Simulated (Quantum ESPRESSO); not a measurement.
# HfO2 (Fm-3m): what a setting does to the phonons, part 4 of 4

Aim: how the phonons of HfO2 (Fm-3m) move with one setting, and at what cost.

Quantum ESPRESSO 7.5; DFT LDA, scalar-relativistic, plane waves, PseudoDojo norm-conserving pseudopotentials.

So far. Step 16 (Zone-centre response, k mesh 12×12×12): The highest optical mode without the LO-TO term lies at 611.5 cm⁻¹, -0.0 from the run before, and the lowest at 258.8 cm⁻¹. Step 18 (Linear response at Γ, k mesh 14×14×14): The highest optical mode without the LO-TO term lies at 611.6 cm⁻¹, +0.0 from the run before, and the lowest at 258.8 cm⁻¹. The relaxed cell has a = 4.962 Å (conventional setting).

## (19) Self-consistent run for the response, k mesh 16×16×16

Contents of scf.in:

```
 &control
    calculation='scf',
    prefix='x',
    outdir='./tmp',
    pseudo_dir='./pseudo',
    tprnfor=.true.,
    tstress=.true.,
 /
 &system
    ibrav=2,
    celldm(1)=9.37628227,
    nat=3,
    ntyp=2,
    ecutwfc=92.0,
    occupations='fixed',
    nbnd=14,
 /
 &electrons
    conv_thr=1.0d-12,
    mixing_beta=0.7,
    electron_maxstep=100,
 /
ATOMIC_SPECIES
 Hf    178.4900  Hf.upf
 O      15.9990  O.upf
ATOMIC_POSITIONS crystal
 Hf     0.000000000   0.000000000   0.000000000
 O      0.750000000   0.750000000   0.750000000
 O      0.250000000   0.250000000   0.250000000
K_POINTS automatic
 16 16 16 0 0 0
```

Started as:

```
OMP_NUM_THREADS=1 mpirun -n 8 pw.x -nk 8 -in scf.in > scf.out
```

The program printed:

```text
[banners, grids, parts of the stress and lines that vanish by symmetry left out]
[banner, memory and clock lines left out]
Program PWSCF v.7.5

[...]
kinetic-energy cutoff     =      92.0000  Ry
     charge density cutoff     =     368.0000  Ry
     scf convergence threshold =      1.0E-12
[...]
Exchange-correlation= SLA  PW   NOGX NOGC
                           (   1   4   0   0   0   0   0)
[...]
48 Sym. Ops., with inversion, found
[...]
number of k points=   145
[...]
End of self-consistent calculation
[...]
highest occupied, lowest unoccupied level (ev):    13.0529   16.8501
!    total energy              =    -179.42100946 Ry
[...]
convergence has been achieved in  21 iterations
[...]
atom    1 type  1   force =     0.00000000    0.00000000    0.00000000
     atom    2 type  2   force =     0.00000000    0.00000000   -0.00000000
     atom    3 type  2   force =     0.00000000    0.00000000    0.00000000
     Total force =     0.000000     Total SCF correction =     0.000000
[...]
total   stress  (Ry/bohr**3)                   (kbar)     P=       -0.02
[...]
XML data file, charge density, pseudopotentials, collected wavefunctions
```

Wall time 47 s (8 MPI ranks of Arm Neoverse V1, shared host).

## (20) Zone-centre response, k mesh 16×16×16

It starts from a fresh copy of the ground state of step 19.

Contents of ph.in:

```
phonons
 &inputph
    prefix='x',
    outdir='./tmp',
    fildyn='s.dyn',
    tr2_ph=1.0d-18,
    epsil=.true.,
 /
0.000000000000 0.000000000000 0.000000000000
```

Started as:

```
OMP_NUM_THREADS=1 mpirun -n 8 ph.x -nk 8 -in ph.in > ph.out
```

The program printed:

```text
[banners, grids, parts of the stress and lines that vanish by symmetry left out]
[banner, memory and clock lines left out]
Program PHONON v.7.5

[...]
Exchange-correlation= PW
                           (   1   4   0   0   0   0   0)
[...]
kinetic-energy cut-off    =      92.0000  Ry
     charge density cut-off    =     368.0000  Ry
     convergence threshold     =      1.0E-18
[...]
Exchange-correlation= PW
                           (   1   4   0   0   0   0   0)
[...]
q = (   0.0000000   0.0000000   0.0000000 )
     49 Sym.Ops. (with q -> -q+G )
     G cutoff =  819.5009  (  24597 G-vectors)     FFT grid: ( 45, 45, 45)
     number of k points=   145
[...]
Mode symmetry, O_h (m-3m)  point group:
[...]
Dielectric constant
[...]
End of electric fields calculation
          Dielectric constant in cartesian axis
          (       5.228476837      -0.000000000      -0.000000000 )
[...]
Effective charges Sum: Mean:        0.00011
[...]
Effective charges (d Force / dE) in cartesian axis with asr applied:
           atom    1  Hf    Mean Z*:        5.54583
[...]
atom    2  O     Mean Z*:       -2.77291
[...]
atom    3  O     Mean Z*:       -2.77291
[...]
q = (    0.000000000   0.000000000   0.000000000 )
[...]
freq (    1) =       0.005824 [THz] =       0.194261 [cm-1]
     freq (    2) =       0.005824 [THz] =       0.194261 [cm-1]
     freq (    3) =       0.005824 [THz] =       0.194261 [cm-1]
     freq (    4) =       7.757718 [THz] =     258.769626 [cm-1]
     freq (    5) =       7.757718 [THz] =     258.769626 [cm-1]
     freq (    6) =       7.757718 [THz] =     258.769626 [cm-1]
     freq (    7) =      18.333890 [THz] =     611.552748 [cm-1]
     freq (    8) =      18.333890 [THz] =     611.552748 [cm-1]
     freq (    9) =      18.333890 [THz] =     611.552748 [cm-1]
[...]
Mode symmetry, O_h (m-3m)  point group:
     freq (   1-   3) =          0.2  [cm-1]   --> T_1u G_15  G_4- I
     freq (   4-   6) =        258.8  [cm-1]   --> T_1u G_15  G_4- I
     freq (   7-   9) =        611.6  [cm-1]   --> T_2g G_25' G_5+ R
```

It took 12 min on 8 MPI ranks; 1.6 h of CPU time.

The highest optical mode without the LO-TO term lies at 611.5 cm⁻¹, -0.0 from the run before, and the lowest at 258.8 cm⁻¹.

## (21) The series together: k divisions

No sum rule. Series, by row:

| k divisions (longest) | mode 1 (cm⁻¹) | mode 2 (cm⁻¹) | mode 3 (cm⁻¹) | mode 4 (cm⁻¹) | mode 5 (cm⁻¹) | mode 6 (cm⁻¹) | mode 7 (cm⁻¹) | mode 8 (cm⁻¹) | mode 9 (cm⁻¹) | mean ε∞ | pressure (GPa) | CPU time (s) |
| --- | --- | --- | --- | --- | --- | --- | --- | --- | --- | --- | --- | --- |
| 4 | 0.81 | 0.81 | 0.81 | 258 | 258 | 258 | 611.3 | 611.3 | 611.3 | 5.249 | 0 | 384.2 |
| 6 | -0.6 | -0.6 | -0.6 | 258.7 | 258.7 | 258.7 | 611.5 | 611.5 | 611.5 | 5.23 | 0 | 695.6 |
| 8 | 1.05 | 1.05 | 1.05 | 258.8 | 258.8 | 258.8 | 611.6 | 611.6 | 611.6 | 5.228 | 0 | 1309 |
| 10 | 0.68 | 0.68 | 0.68 | 258.8 | 258.8 | 258.8 | 611.6 | 611.6 | 611.6 | 5.228 | 0 | 1980 |
| 12 | -0.67 | -0.67 | -0.67 | 258.8 | 258.8 | 258.8 | 611.5 | 611.5 | 611.5 | 5.228 | 0 | 3083 |
| 14 | 0.89 | 0.89 | 0.89 | 258.8 | 258.8 | 258.8 | 611.6 | 611.6 | 611.6 | 5.228 | 0 | 4405 |
| 16 | 0.19 | 0.19 | 0.19 | 258.8 | 258.8 | 258.8 | 611.5 | 611.5 | 611.5 | 5.229 | 0 | 6079 |

Shifts of the modes along the series. Frequency less that of the tightest run against k divisions:

| k divisions | optical mode 1 (cm⁻¹) | optical mode 4 (cm⁻¹) |
| --- | --- | --- |
| 4.00 | -0.81 | -0.27 |
| 6.00 | -0.04 | -0.01 |
| 8.00 | 0.01 | 0.01 |
| 10.00 | 0.01 | 0.01 |
| 12.00 | -0.01 | 0 |
| 14.00 | 0.01 | 0.01 |
| 16.00 | 0 | 0 |

The optical modes lie up to 0.8 cm⁻¹ from the reference run of the series, and 0.01 cm⁻¹ in the run next to it. These are the frequencies of ph.x before the sum rule.

## (22) Results

```
space group after relaxation                                           : Fm-3m
volume per atom                                                        : 10.2 Å³
gap on the k-mesh                                                      : 3.80 eV
highest optical zone-centre mode (no LO-TO term)                       : 611.5 cm⁻¹
lowest optical zone-centre mode                                        : 258.8 cm⁻¹
highest mode moved by the LO-TO term                                   : 645.2 cm⁻¹
mean high-frequency dielectric constant                                : 5.23
largest Born charge in size (third of the trace)                       : 5.55 e
mean static dielectric constant                                        : 32.5
imaginary optical modes at the zone centre (no q mesh in this session) : none
shift between the two tightest values of k divisions                   : 0.0100 cm⁻¹
```

In words: The step to the tightest k divisions moves no mode (acoustic ones at Γ apart) by more than 0.05 cm⁻¹, and from k divisions 4 on these modes hold within 1 cm⁻¹ of the tightest run. Over the series in k divisions the highest listed mode runs from 611.3 to 611.6 cm⁻¹ and the CPU time spans a factor of 16. At the LDA level the optical modes of HfO2 (Fm-3m) at the zone centre (no LO-TO term) run from 259 to 612 cm⁻¹. Along the directions run, the highest mode that the macroscopic field moves lies at 645 cm⁻¹. Lattice motion raises the mean dielectric constant from 5.228 to 32.50. The Born charge of Hf is 5.546 e against a formal charge of +4: displacements drive charge along the bonds, a mark of mixed ionic and covalent bonding and of large LO-TO splittings. Of the 6 optical modes, 3 are infrared active alone and 3 are Raman active alone; inversion symmetry keeps the two sets apart. These are harmonic frequencies at zero temperature: anharmonic shifts and linewidths and thermal expansion are left out. Spin-orbit coupling is left out, which can matter for the heavy elements here.

[Host names and launcher messages were left out of these logs when they were recorded.]

[Logs are printed without paths, hosts, clocks, repeated set-up lines and the standing remarks that a program may print on its own settings, such as how far it seeks lower states.]

[Hosts, paths, dates, database ids (printed as entryN), source tags and the programs' standing remarks are cut or masked in the printed files.]
